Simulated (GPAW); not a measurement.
# Core-hole calculation of the Fe K edge in Fe (Im-3m), part 3 of 3

What does one-electron theory with a core hole give for the Fe K edge of Fe (Im-3m)?

GPAW 26.7.0; X-ray absorption from dipole matrix elements to empty bands, plane-wave PAW PBE.

So far. Step 5 (Spectrum with XCH, Fe atom 1): Main maxima below 30 eV (height): 4.5 eV (0.60), 19.0 eV (1.79) and 28.9 eV (1.33).  Step 5 (Spectrum with XCH, Fe atom 1): The total-energy difference is 7107.13 eV.

The database entry behind the starting cell differs from later determinations by our own check (an axis about 0.7 % long against later determinations), so it need not match the best structure at ambient conditions.

**7. Spectrum with XCH, Fe atom 1**

A smaller cell brings the holes closer; here they are 2.5 Å apart.

Changed against the first core-hole run: supercell atoms from 15 to 1; the field's mesh follows (4×4×4 to 8×8×8).

The input, xas.py:

```python
import numpy as np
from ase import Atoms
from ase.parallel import parprint, paropen
from gpaw import GPAW, PW, FermiDirac, Mixer, MixerDif, setup_paths
from gpaw.test import gen
setup_paths.insert(0, '.')
gen('Fe', name='fch1s', xcname='PBE', corehole=(1, 0, 1), write_xml=True)
from gpaw.mpi import world
world.barrier()

atoms = Atoms('Fe',
    cell=[[-1.443, 1.443, 1.443],
     [1.443, -1.443, 1.443],
     [1.443, 1.443, -1.443]],
    scaled_positions=[[0, 0, 0]],
    magmoms=[4.0],
    pbc=True)
atoms.calc = calc = GPAW(legacy_gpaw=True, mode=PW(430, force_complex_dtype=True), xc='PBE', setups={0: 'fch1s'},
    kpts={'size': (8, 8, 8), 'gamma': True}, occupations=FermiDirac(0.1),
    charge=-1, mixer=MixerDif(0.05, 8, 50), maxiter=150,
    convergence={'density': 0.0001, 'eigenstates': 1e-6}, txt='scf.txt')
energy = atoms.get_potential_energy() + calc.get_reference_energy()
ef = calc.get_fermi_level()
out = dict(energy=energy, fermi=ef, forces=atoms.get_forces().tolist(), magmoms=atoms.get_magnetic_moments().tolist())
parprint(f'all-electron energy {energy:.4f} eV, Fermi level {ef:.4f} eV')
ev = np.array([[calc.get_eigenvalues(k, s) for k in range(len(calc.get_ibz_k_points()))] for s in range(calc.get_number_of_spins())])
out['homo'], out['lumo'], out['counts'] = ev[ev < ef].max(), ev[ev > ef].min(), sorted(set((ev < ef).sum((0, 2)).tolist()))
out['filled'] = (ev[:, 0] < ef).sum(1).tolist()

from ase.units import Ha
from gpaw.xas import dipole_matrix_elements
nb = int(calc.get_number_of_electrons() / 2) + 16
top = nb
nscf = calc.fixed_density(kpts={'size': (8, 8, 8), 'gamma': True},
    convergence={'eigenstates': 1.0}, txt='nscf.txt')
nscf.diagonalize_full_hamiltonian(nbands=nb)
cell = atoms.cell.array
ops = [cell.T @ U.T @ np.linalg.inv(cell.T) for U in nscf.wfs.kd.symmetry.op_scc]
E = np.arange(-6, 34, 0.1)
fwhm = np.interp(E, [4, 25], [1.25, 3.5])
Y, X, zero, highest = 0, 0, 1e9, 1e9
for spin in range(nscf.get_number_of_spins()):
    wfs = nscf.wfs
    mine = wfs.bd.get_slice()  # this rank's bands
    A = dipole_matrix_elements(wfs.setups[0])
    eps = np.zeros((wfs.kd.nibzkpts, nb))
    d = np.zeros((3, A.shape[1], wfs.kd.nibzkpts, nb), complex)
    for kpt in wfs.kpt_u:
        if kpt.s == spin and 0 in kpt.P_ani:
            eps[kpt.k, mine] = kpt.eps_n * Ha
            d[:, :, kpt.k, mine] = (kpt.weight * wfs.nspins / 2) ** 0.5 * np.inner(A, kpt.P_ani[0])
    world.sum(eps)
    world.sum(d)
    T = np.einsum('amkn,bmkn->abkn', d, d.conj()).real
    T = sum(np.einsum('ai,ijkn,bj->abkn', R, T, R) for R in ops) / len(ops)
    empty = eps > ef
    zero, highest = min(zero, eps[empty].min()), min(highest, eps[:, top - 1].min())
    lines = [(eps, T, empty)] if spin == 0 else lines + [(eps, T, empty)]
for eps, T, empty in lines:
    f = np.einsum('aakn->akn', T).reshape(3, -1)
    x = eps.ravel() - zero
    w = np.interp(x, E, fwhm) / 2.35482
    g = np.exp(-0.5 * ((E[:, None] - x) / w) ** 2) / (w * (2 * np.pi) ** 0.5)
    Y = Y + (f * empty.ravel()) @ g.T
    X = X + (f * ~empty.ravel()) @ g.T
out.update(E=E.round(2).tolist(), xas=Y.tolist(), xes=X.tolist(), zero=zero, valid=highest - zero, nk=len(eps), nb=nb)
for i in range(0, len(E), 10):
    parprint(f'{E[i]:7.2f}', *(f'{v:10.3e}' for v in Y[:, i]))
import json
with paropen('out.json', 'w') as f:
    json.dump(out, f)
```

On the command line:

```
> OMP_NUM_THREADS=1 mpirun -n 4 gpaw python xas.py
```

Numbers of over 12 decimals in the logs are rounded to 6 here.

The program printed:

```text
Input parameters:
  charge: -1
  convergence: {density: 0.0001,
                eigenstates: 1e-06}
  kpts: {gamma: True,
         size: (8, 8, 8)}
  maxiter: 150
  mixer: {backend: pulay,
          beta: 0.05,
          method: difference,
          nmaxold: 8,
          weight: 50}
  mode: {ecut: 430.0,
         force_complex_dtype: True,
         name: pw}
  occupations: {fixmagmom: False,
[...]
4s:      -0.526524    -0.526661
4p:      -0.319447    -0.319562
3d:      -0.852788    -0.853236
*f:                   -0.022255
-------------------------------
all-electron energy -27520.9759 eV, Fermi level 9.1597 eV
  -6.00  1.497e-37  1.497e-37  1.497e-37
  -5.00  5.831e-29  5.831e-29  5.831e-29
  -4.00  6.724e-22  6.724e-22  6.724e-22
  -3.00  2.341e-16  2.341e-16  2.341e-16
[...]
32.00  4.568e-07  4.568e-07  4.568e-07
  33.00  5.127e-07  5.127e-07  5.127e-07
[key lines of the parts left out:]
Converged after 14 iterations.
Dipole moment: (-0.000000, 0.000000, 0.000000) |e|*Ang
Free energy:    -50.763176
Fermi level: 9.15971
```

Wall time 5.9 s (4 MPI ranks of Intel Xeon Platinum 8488C (Sapphire Rapids), shared host); peak memory 0.18 GiB; 23 s of CPU time.

These settings depart from the first run's and aren't meant as converged.

Against the first run the r.m.s. difference is 10 %. The highest intensity below 24 eV goes from 19.0 eV (1.79) to 18.5 eV (1.86).

```tsv
E (eV)	first run	this run
-2.0	0.00	0.00
-0.5	0.05	0.03
1.0	0.33	0.50
2.5	0.49	0.51
4.0	0.59	0.65
5.5	0.49	0.30
7.0	0.51	0.69
8.5	0.86	0.99
10.0	1.18	1.17
11.5	1.30	1.10
13.0	1.30	1.32
14.5	1.31	1.20
16.0	1.34	1.22
17.5	1.53	1.66
19.0	1.79	1.80
20.5	1.52	1.27
22.0	1.16	1.07
23.5	1.01	1.07
25.0	1.01	1.02
26.5	1.15	1.11
28.0	1.30	1.29
29.5	1.31	1.25
31.0	1.21	1.09
```

**8. With and without the hole**

Both curves are counted from their own zero, so only the shift of weight within the empty states shows.

```tsv
E (eV)	no hole	XCH
-2.0	0.00	0.00
-1.0	0.01	0.01
0.0	0.18	0.16
1.0	0.29	0.33
2.0	0.52	0.44
3.0	0.49	0.54
4.0	0.55	0.59
5.0	0.64	0.57
6.0	0.46	0.45
7.0	0.42	0.51
8.0	0.70	0.74
9.0	0.95	0.97
10.0	1.19	1.18
11.0	1.24	1.29
12.0	1.17	1.29
13.0	1.30	1.30
14.0	1.42	1.30
15.0	1.34	1.33
16.0	1.27	1.34
17.0	1.37	1.42
18.0	1.68	1.66
19.0	1.94	1.79
20.0	1.84	1.66
21.0	1.48	1.38
22.0	1.25	1.16
23.0	1.36	1.04
24.0	1.82	0.99
25.0	2.58	1.01
26.0	3.35	1.09
27.0	3.67	1.20
28.0	3.31	1.30
29.0	2.48	1.33
```

With each curve scaled to its own mean, the area from −2 to 6 eV with the hole is 2.9 against 2.9, and the centre of weight from −1 to 20 eV moves by -0.1 eV (first and strongest maxima below 20 eV: 4.7 eV (0.67), 10.6 eV (1.26), 14.1 eV (1.42) and 19.3 eV (1.95) without the hole, 4.5 eV (0.60) and 19.0 eV (1.79) with it); the shape changes all the same, by 48 % r.m.s.

**9. What came out**

* absorber and edge: Fe K, atom 1 of the ground-state input (counted from 1)
* surroundings: 8 Fe at 2.50 Å and 6 Fe at 2.89 Å (cube and octahedron, as in bcc, site symmetry m-3m)
* highest intensity below 24 eV: 19.0 eV above the zero, height 1.79
* photon energy of the zero (spin-polarised hole, raw): 7107.1 eV (uncertain by a few eV)

The Fe K edge of atom 1, with 8 Fe at 2.50 Å and 6 Fe at 2.89 Å (cube and octahedron, as in bcc, site symmetry m-3m), has its highest intensity of the first 24 eV at 19.0 eV above the zero, near 7126 eV in photon energy (uncertain by a few eV), 1.8 times the mean level of the first 20 eV (Gaussian full width 1.25 eV up to 4 eV, rising linearly to 3.5 eV at 25 eV). With each curve scaled to its own mean, the area from −2 to 6 eV with the hole is 2.9 against 2.9, and the centre of weight from −1 to 20 eV moves by -0.1 eV (first and strongest maxima below 20 eV: 4.7 eV (0.67), 10.6 eV (1.26), 14.1 eV (1.42) and 19.3 eV (1.95) without the hole, 4.5 eV (0.60) and 19.0 eV (1.79) with it); the shape changes all the same, by 48 % r.m.s. A cell with holes 2.5 Å apart changes the curve by 10 % r.m.s. (8 % after the best shift). The strongest dipole feature below the main edge lies at 4.5 eV (height 0.60); the site has an inversion centre, so it comes from p states mixed with the neighbours' empty states, not from local p–d mixing. The hole lies in one spin channel, while the script sums the empty states of both and takes the lower zero; where the two channels are split, this blurs and shifts the curve. Quadrupole 1s→3d transitions, which feed the pre-edge, are not in the dipole spectrum. The spins start ferromagnetically in a simple order, which needn't be the measured one; gap and edge can depend on it. The holes are only 6.3 Å apart, so the shape is probably not converged with cell size; no larger cell was run here. The mesh is coarse (0.34 Å⁻¹ between points), so small maxima may be mesh ripples. Lifetime broadening is put in by hand, and intensities beyond about 20 eV depend on it and on the partial waves. The structure is a published determination, not relaxed.

[Banner, clock and machine lines of the logs are left out without a mark of their own.]

[Logs are printed without paths, hosts, clocks, repeated set-up lines and the standing remarks that a program may print on its own settings, such as how far it seeks lower states.]

[Hosts, paths, dates, database ids (printed as entryN), source tags and the programs' standing remarks are cut or masked in the printed files.]

[Lists of maxima count a maximum above −3 eV only where it reaches 4 % of the highest in the window and stands out from its surroundings by 2 % of it (1.5 % where it reaches 55 %); shoulders and weaker maxima are passed over, and of the rest the first, up to two pre-edge ones and the few strongest are named.]
